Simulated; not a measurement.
**Charge state 0 of Be_Ga in GaN (P6_3mc)**

Aim: the structure, spin and electronic states of Be_Ga in GaN (P6_3mc) with charge 0. The model is a cell of 72 host atoms with 1 Ga taken out and 1 Be put in.

Program: an electronic-structure code. Level of theory: plane-wave PAW DFT, r2SCAN and PBEsol; relaxation and single points of a defect supercell. Results are calculated unless marked as measured.

Report form: the programs' logs are mostly left out.

## (1) The structure

The cell holds 72 atoms: 35 Ga, 36 N and 1 Be. Cell: a = 9.550 Å, b = 9.550 Å, c = 10.368 Å, α = 90.0°, β = 90.0°, γ = 120.0°. It derives from GaN (space group P6_3mc). Nearest the centre at fractional (0.444, 0.556, 0.500): Be34 at 0.00 Å, N11 at 1.95 Å, N43 at 1.95 Å, N35 at 1.95 Å, N40 at 1.95 Å, Ga9 at 3.18 Å, Ga13 at 3.18 Å, Ga41 at 3.18 Å.

Screening for the image-charge correction: ε∞ = (5.83, 5.83, 6.02), ε0 = (10.10, 10.10, 11.19), computed on the host (DFPT, PBEsol, on the r2SCAN cell), and a cell off the functional's own equilibrium shifts the ionic part.

The cell's shortest repeat is 9.5 Å.

Spin is on, and the cell's moment is fixed at 1 μB.

## (2) Relaxation, r2SCAN

Each atom starts 0.05 Å or so off its site in a random direction: a symmetric start keeps its symmetry, and would miss off-centre moves and Jahn–Teller distortions. Forces are taken at one point at (¼, ¼, ¼). The electron count is odd, so at least one spin is unpaired; this run locks the moment at 1 μB.

Contents of q0_M1.relax/input.yaml:

```yaml
crystal:
  lattice:
    - [9.54981763, 0.0, 0.0]
    - [-4.77490882, 8.27038467, 0.0]
    - [0.0, 0.0, 10.36766323]
  atoms:
    - { symbol: Ga, position: [0.22222222, 0.11111111, 0.24955312] }
    - { symbol: Ga, position: [0.11111111, 0.22222222, 0.49955312] }
    - { symbol: "N", position: [0.22222222, 0.11111111, 0.43794688] }
    - { symbol: "N", position: [0.11111111, 0.22222222, 0.18794688] }
    - { symbol: Ga, position: [0.22222222, 0.11111111, 0.74955312] }
    - { symbol: Ga, position: [0.11111111, 0.22222222, 0.99955312] }
    - { symbol: "N", position: [0.22222222, 0.11111111, 0.93794688] }
    - { symbol: "N", position: [0.11111111, 0.22222222, 0.68794688] }
    - { symbol: Ga, position: [0.22222222, 0.44444444, 0.24955312] }
    - { symbol: Ga, position: [0.11111111, 0.55555556, 0.49955312] }
    - { symbol: "N", position: [0.22222222, 0.44444444, 0.43794688] }
    - { symbol: "N", position: [0.11111111, 0.55555556, 0.18794688] }
    - { symbol: Ga, position: [0.22222222, 0.44444444, 0.74955312] }
    - { symbol: Ga, position: [0.11111111, 0.55555556, 0.99955312] }
    - { symbol: "N", position: [0.22222222, 0.44444444, 0.93794688] }
    - { symbol: "N", position: [0.11111111, 0.55555556, 0.68794688] }
    - { symbol: Ga, position: [0.22222222, 0.77777778, 0.24955312] }
    - { symbol: Ga, position: [0.11111111, 0.88888889, 0.49955312] }
    - { symbol: "N", position: [0.22222222, 0.77777778, 0.43794688] }
    - { symbol: "N", position: [0.11111111, 0.88888889, 0.18794688] }
    - { symbol: Ga, position: [0.22222222, 0.77777778, 0.74955312] }
    - { symbol: Ga, position: [0.11111111, 0.88888889, 0.99955312] }
    - { symbol: "N", position: [0.22222222, 0.77777778, 0.93794688] }
    - { symbol: "N", position: [0.11111111, 0.88888889, 0.68794688] }
    - { symbol: Ga, position: [0.55555556, 0.11111111, 0.24955312] }
    - { symbol: Ga, position: [0.44444444, 0.22222222, 0.49955312] }
    - { symbol: "N", position: [0.55555556, 0.11111111, 0.43794688] }
    - { symbol: "N", position: [0.44444444, 0.22222222, 0.18794688] }
    - { symbol: Ga, position: [0.55555556, 0.11111111, 0.74955312] }
    - { symbol: Ga, position: [0.44444444, 0.22222222, 0.99955312] }
    - { symbol: "N", position: [0.55555556, 0.11111111, 0.93794688] }
    - { symbol: "N", position: [0.44444444, 0.22222222, 0.68794688] }
    - { symbol: Ga, position: [0.55555556, 0.44444444, 0.24955312] }
    - { symbol: Be, position: [0.44444444, 0.55555556, 0.49955312] }
    - { symbol: "N", position: [0.55555556, 0.44444444, 0.43794688] }
    - { symbol: "N", position: [0.44444444, 0.55555556, 0.18794688] }
    - { symbol: Ga, position: [0.55555556, 0.44444444, 0.74955312] }
    - { symbol: Ga, position: [0.44444444, 0.55555556, 0.99955312] }
    - { symbol: "N", position: [0.55555556, 0.44444444, 0.93794688] }
    - { symbol: "N", position: [0.44444444, 0.55555556, 0.68794688] }
    - { symbol: Ga, position: [0.55555556, 0.77777778, 0.24955312] }
    - { symbol: Ga, position: [0.44444444, 0.88888889, 0.49955312] }
    - { symbol: "N", position: [0.55555556, 0.77777778, 0.43794688] }
    - { symbol: "N", position: [0.44444444, 0.88888889, 0.18794688] }
    - { symbol: Ga, position: [0.55555556, 0.77777778, 0.74955312] }
    - { symbol: Ga, position: [0.44444444, 0.88888889, 0.99955312] }
    - { symbol: "N", position: [0.55555556, 0.77777778, 0.93794688] }
    - { symbol: "N", position: [0.44444444, 0.88888889, 0.68794688] }
    - { symbol: Ga, position: [0.88888889, 0.11111111, 0.24955312] }
    - { symbol: Ga, position: [0.77777778, 0.22222222, 0.49955312] }
    - { symbol: "N", position: [0.88888889, 0.11111111, 0.43794688] }
    - { symbol: "N", position: [0.77777778, 0.22222222, 0.18794688] }
    - { symbol: Ga, position: [0.88888889, 0.11111111, 0.74955312] }
    - { symbol: Ga, position: [0.77777778, 0.22222222, 0.99955312] }
    - { symbol: "N", position: [0.88888889, 0.11111111, 0.93794688] }
    - { symbol: "N", position: [0.77777778, 0.22222222, 0.68794688] }
    - { symbol: Ga, position: [0.88888889, 0.44444444, 0.24955312] }
    - { symbol: Ga, position: [0.77777778, 0.55555556, 0.49955312] }
    - { symbol: "N", position: [0.88888889, 0.44444444, 0.43794688] }
    - { symbol: "N", position: [0.77777778, 0.55555556, 0.18794688] }
    - { symbol: Ga, position: [0.88888889, 0.44444444, 0.74955312] }
    - { symbol: Ga, position: [0.77777778, 0.55555556, 0.99955312] }
    - { symbol: "N", position: [0.88888889, 0.44444444, 0.93794688] }
    - { symbol: "N", position: [0.77777778, 0.55555556, 0.68794688] }
    - { symbol: Ga, position: [0.88888889, 0.77777778, 0.24955312] }
    - { symbol: Ga, position: [0.77777778, 0.88888889, 0.49955312] }
    - { symbol: "N", position: [0.88888889, 0.77777778, 0.43794688] }
    - { symbol: "N", position: [0.77777778, 0.88888889, 0.18794688] }
    - { symbol: Ga, position: [0.88888889, 0.77777778, 0.74955312] }
    - { symbol: Ga, position: [0.77777778, 0.88888889, 0.99955312] }
    - { symbol: "N", position: [0.88888889, 0.77777778, 0.93794688] }
    - { symbol: "N", position: [0.77777778, 0.88888889, 0.68794688] }
  host:
    repeats: [3, 3, 2]
    atoms:
      - { symbol: Ga, position: [0.66666667, 0.33333333, 0.49910624] }
      - { symbol: Ga, position: [0.33333333, 0.66666667, 0.99910624] }
      - { symbol: "N", position: [0.66666667, 0.33333333, 0.87589376] }
      - { symbol: "N", position: [0.33333333, 0.66666667, 0.37589376] }
basis:
  ecutwfc: 500
  xc_grid: 2
hamiltonian:
  xc: r2scan
  pseudopotentials: { kind: paw, paw: { folder: soft_1 } }
kpoints:
  mp_grid: { grid: [1, 1, 1], shift: [0.25, 0.25, 0.25] }
magnetization:
  spin_polarized: true
  initial_magnetization: 1
  spin_locking: { lock_magnetization: hard }
scf:
  occupations: { method: fixed }
  max_iter: 60
output:
  forces: true
  charged_corrections:
    epsilon: [5.83, 5.83, 6.02]
    static_epsilon: [10.1, 10.1, 11.19]
    defect_position: [0.444444, 0.555556, 0.499553]
relax:
  f_tol: 0.02
  max_steps: 80
  random_displacement: { amplitude: 0.05, seed: 155 }
checkpoint:
  write: "../q0_M1.relax.run"
  compress: false
  write_wavefunctions: true
  write_every: 100000
```

Launch:

```bash
$ dft run input.yaml --threads 4 --pin off --max-ram 15073MiB --backend cpu --events-out ev --progress --plain --runs-dir out
```

Elapsed: 11 min, on 4 threads of Arm Neoverse V1, shared host; peak memory 4.9 GiB.

Relaxation path:

| step | energy less that of the first step (eV) | largest force component (eV/Å) |
| --- | --- | --- |
| 1 | 0.0000 | 1.6216 |
| 2 | -1.7048 | 0.8240 |
| 3 | -2.0399 | 0.4899 |
| 4 | -2.1191 | 0.2236 |
| 5 | -2.0882 | 0.2294 |
| 6 | -2.1297 | 0.0920 |
| 7 | -2.1338 | 0.0123 |
| 8 | -2.1338 | 0.0123 |

Relaxation step 5 was tried and not accepted.

The atoms that moved most (Å, from the sites as typed, ahead of the random displacement, the mean shift of all atoms taken out):

| atom | dx | dy | dz | length |
| --- | --- | --- | --- | --- |
| N40 | 0.001 | -0.001 | -0.122 | 0.122 |
| N43 | -0.005 | -0.110 | 0.039 | 0.116 |
| N11 | 0.092 | 0.059 | 0.040 | 0.116 |
| N35 | -0.078 | 0.045 | 0.033 | 0.096 |
| Ga9 | 0.030 | 0.010 | 0.053 | 0.061 |
| Ga41 | 0.006 | -0.032 | 0.052 | 0.061 |
| Ga45 | 0.008 | -0.039 | -0.042 | 0.058 |
| Ga13 | 0.037 | 0.012 | -0.042 | 0.057 |

The largest force component ends at 0.0123 eV/Å, within the tolerance of 0.02 eV/Å. The energy fell by 2.13 eV, counted from the randomly displaced start.

Neighbours of Be34 at the end:

| atom | distance (Å) |
| --- | --- |
| N40 | 1.800 |
| N43 | 1.822 |
| N11 | 1.822 |
| N35 | 1.897 |
| Ga45 | 3.083 |
| Ga13 | 3.084 |
| Ga42 | 3.114 |
| Ga10 | 3.115 |
| Ga37 | 3.121 |
| Ga41 | 3.132 |
| Ga9 | 3.132 |
| Ga66 | 3.140 |
| Ga2 | 3.140 |
| Ga58 | 3.169 |
| Ga26 | 3.171 |

## (3) Single point on the relaxed structure

Defect states can disperse in a cell of this size, so the energy is taken again at a 2×2×2 shifted mesh, on the relaxed structure. This run also reports how far each state near the gap is spread, and the spin density at the nuclei.

The sampling is now a 2×2×2 shifted mesh.

Contents of q0_M1.point/input.yaml:

```yaml
crystal:
  checkpoint: "../q0_M1.relax.run"
  host: checkpoint
basis:
  ecutwfc: 500
  xc_grid: 2
hamiltonian:
  xc: r2scan
  pseudopotentials: { kind: paw, paw: { folder: soft_1 } }
kpoints:
  mp_grid: { grid: [2, 2, 2], shift: [0.5, 0.5, 0.5] }
magnetization:
  spin_polarized: true
  initial_magnetization: 1
  spin_locking: { lock_magnetization: hard }
scf:
  occupations: { method: fermi_dirac, width: 0.01 }
  max_iter: 60
output:
  forces: true
  eigenvalues: true
  charged_corrections:
    epsilon: [5.83, 5.83, 6.02]
    static_epsilon: [10.1, 10.1, 11.19]
    defect_position: [0.444444, 0.555556, 0.499553]
  eigenstates: { localisation: true }
  populations: true
  efg: {}
checkpoint:
  read: "../q0_M1.relax.run"
  write: "../q0_M1.point.run"
  compress: false
  write_wavefunctions: false
  write_every: 100000
```

Run time: 7.5 min. Hardware: 4 threads; peak memory 7.9 GiB.

Under r2SCAN at a 2×2×2 shifted mesh the largest force component on this structure is 0.28 eV/Å, so it isn't at rest in these settings.

States next to the filling edge at the first k-point, on the run's own zero (eigenstates.tsv). The participation number counts the atoms that a state is spread over, of 72; bands count from 0.

| spin | band | energy (eV) | occupation | participation | largest share on | share |
| --- | --- | --- | --- | --- | --- | --- |
| down | 313 | 8.677 | 1.00 | 41.7 | N35 | 0.05 |
| down | 314 | 8.711 | 1.00 | 38.3 | N43 | 0.07 |
| down | 315 | 8.750 | 1.00 | 42.2 | N40 | 0.04 |
| down | 316 | 8.761 | 1.00 | 43.1 | N35 | 0.05 |
| down | 317 | 8.974 | 1.00 | 43.6 | N40 | 0.05 |
| down | 318 | 9.070 | 0.92 | 33.4 | N35 | 0.09 |
| down | 319 | 13.147 | 0.00 | 68.6 | N7 | 0.02 |
| down | 320 | 13.905 | 0.00 | 60.0 | N23 | 0.03 |
| down | 321 | 13.971 | 0.00 | 58.9 | N39 | 0.03 |
| down | 322 | 14.208 | 0.00 | 66.5 | Ga22 | 0.02 |
| down | 323 | 14.224 | 0.00 | 66.4 | Ga54 | 0.02 |
| up | 313 | 8.629 | 1.00 | 42.2 | N35 | 0.06 |
| up | 314 | 8.647 | 1.00 | 40.2 | N43 | 0.06 |
| up | 315 | 8.703 | 1.00 | 42.7 | N40 | 0.04 |
| up | 316 | 8.710 | 1.00 | 44.2 | N35 | 0.05 |
| up | 317 | 8.923 | 1.00 | 44.3 | N40 | 0.05 |
| up | 318 | 9.010 | 1.00 | 37.1 | N35 | 0.08 |
| up | 319 | 13.114 | 0.00 | 68.7 | N7 | 0.02 |
| up | 320 | 13.876 | 0.00 | 60.0 | N23 | 0.03 |
| up | 321 | 13.942 | 0.00 | 59.0 | N39 | 0.03 |
| up | 322 | 14.197 | 0.00 | 65.1 | Ga22 | 0.02 |
| up | 323 | 14.214 | 0.00 | 66.1 | Ga54 | 0.03 |

Löwdin populations of the atoms near the centre, and their excess over far atoms of the same element, which can also hold differences between inequivalent host sites (the log counts sites from 0):

| atom | distance from the centre (Å) | electrons | excess |
| --- | --- | --- | --- |
| Be34 | 0.05 | 0.432 | - |
| N11 | 1.83 | 5.963 | 0.152 |
| N40 | 1.83 | 5.976 | 0.164 |
| N43 | 1.83 | 5.963 | 0.152 |
| N35 | 1.85 | 5.945 | 0.134 |
| Ga9 | 3.11 | 12.165 | 0.014 |
| Ga41 | 3.12 | 12.165 | 0.014 |
| Ga13 | 3.12 | 12.164 | 0.013 |

The largest moments in the atoms' spheres: N35 0.05, N11 0.04, N43 0.04, N40 0.03, N59 0.03, N51 0.03 μB.

Isotropic hyperfine couplings from the contact spin densities (Fermi contact term with core polarisation, no dipolar part), the largest:

| atom | isotope | distance from the centre (Å) | contact spin density (e/Å³) | A (MHz) |
| --- | --- | --- | --- | --- |
| Ga58 | 69Ga | 3.14 | -0.298 | -47.5 |
| Ga26 | 69Ga | 3.13 | -0.297 | -47.4 |
| Ga2 | 69Ga | 3.14 | -0.294 | -46.9 |
| Ga66 | 69Ga | 3.14 | -0.294 | -46.8 |
| Ga10 | 69Ga | 3.15 | -0.276 | -44.0 |
| Ga42 | 69Ga | 3.15 | -0.274 | -43.8 |
| Ga33 | 69Ga | 3.13 | -0.246 | -39.3 |
| Ga13 | 69Ga | 3.12 | -0.239 | -38.0 |
| Ga45 | 69Ga | 3.12 | -0.238 | -37.9 |
| Ga18 | 69Ga | 5.50 | -0.235 | -37.5 |

## (4) Single point, PBEsol

PBEsol on the same structure is run to see how far the result rests on the functional, though not on the errors that semilocal functionals share.

Contents of q0_M1.pbesol/input.yaml:

```yaml
crystal:
  checkpoint: "../q0_M1.relax.run"
  host: checkpoint
basis:
  ecutwfc: 420
  xc_grid: 2
hamiltonian:
  xc: pbesol
  pseudopotentials: { kind: paw, paw: { folder: soft_1 }, xc_functional: pbe }
kpoints:
  mp_grid: { grid: [2, 2, 2], shift: [0.5, 0.5, 0.5] }
magnetization:
  spin_polarized: true
  initial_magnetization: 1
  spin_locking: { lock_magnetization: hard }
scf:
  occupations: { method: fermi_dirac, width: 0.01 }
  max_iter: 60
output:
  forces: true
  eigenvalues: true
  charged_corrections:
    epsilon: [5.83, 5.83, 6.02]
    static_epsilon: [10.1, 10.1, 11.19]
    defect_position: [0.444444, 0.555556, 0.499553]
checkpoint:
  write: "../q0_M1.pbesol.run"
  compress: false
  write_wavefunctions: false
  write_every: 100000
```

Wall time 4.1 min (4 threads); peak memory 6.1 GiB; 16 min of CPU time.

Under PBEsol at a 2×2×2 shifted mesh the largest force component on this structure is 0.29 eV/Å, so it isn't at rest in these settings.

The largest moments in the atoms' spheres: N35 0.05, N11 0.04, N43 0.04, N40 0.03, N59 0.03, N51 0.03 μB.

From the caveats of place-levels on the r2SCAN run of this state at a 2×2×2 shifted mesh, each cut to its opening words:

- charge 0 (1 μB): its moments are held at its close (magnetization.spin_locking), by a field of 0.024 eV a Bohr magneton, and its energy and levels are of the state that this [...]
- charge 0 (1 μB): flagged: stability check not made

## (5) Results

```json
{
  "charge": "0",
  "total moment": "1.00 μB, locked in the input",
  "energy gained in the first finished relaxation of this state as set up": "2.13 eV, from the randomly displaced start",
  "largest displacement from the ideal sites (r2SCAN)": "0.12 Å",
  "neighbours of Be34 (r2SCAN)": "N 1.80, N 1.82, N 1.82, N 1.90, Ga 3.08, Ga 3.08, Ga 3.11, Ga 3.11, Ga 3.12, Ga 3.13, Ga 3.13, Ga 3.14, Ga 3.14 Å",
  "move of Be34 off its site": "0.05 Å",
  "states at the filling edge": "filled in part",
  "largest moment in an atom's sphere": "0.05 μB on N35"
}
```

**Reading.** At charge 0 the cell relaxes by 2.13 eV from its start (a figure that depends in part on that start) in its first finished relaxation; after the last one (r2SCAN) atoms stand up to 0.12 Å from the ideal sites. place-levels (r2SCAN) holds charge 0 at 1 μB, and puts (+1/0) at 0.00 eV (with band filling) and (0/−1) at 0.07 eV above the valence top, with a gap of 2.35 eV. The energy fell by 2.134 eV from the randomly displaced start; against the sites as typed, N40 ends farthest off, by 0.12 Å, once the mean shift is taken out. Under r2SCAN at a 2×2×2 shifted mesh the largest force component on this structure is 0.28 eV/Å, so it isn't at rest in these settings. Under r2SCAN at a 2×2×2 shifted mesh, some levels at the filling edge are filled in part, under a smearing of 0.01 eV. Under r2SCAN the spin or a carrier reads as spread out; as far as it is, those hyperfine couplings shrink as the cell grows and aren't those of a centre alone. What this leaves open: r2SCAN makes the gap too small and tends to spread out bound carriers; force components of up to 0.28 eV/Å remain in a run at the final settings.

[Logs are printed without paths, hosts, clocks, repeated set-up lines and the standing remarks that a program may print on its own settings, such as how far it seeks lower states.]

[Hosts, paths, dates, database ids (printed as entryN), source tags and the programs' standing remarks are cut or masked in the printed files.]

[A defect's name tells the site on which it was built; relaxed atoms can leave that site.]

[For some hosts the program warned that the k-mesh of the response run may be too coarse for force constants and the static dielectric constant; such warnings are not shown here.]
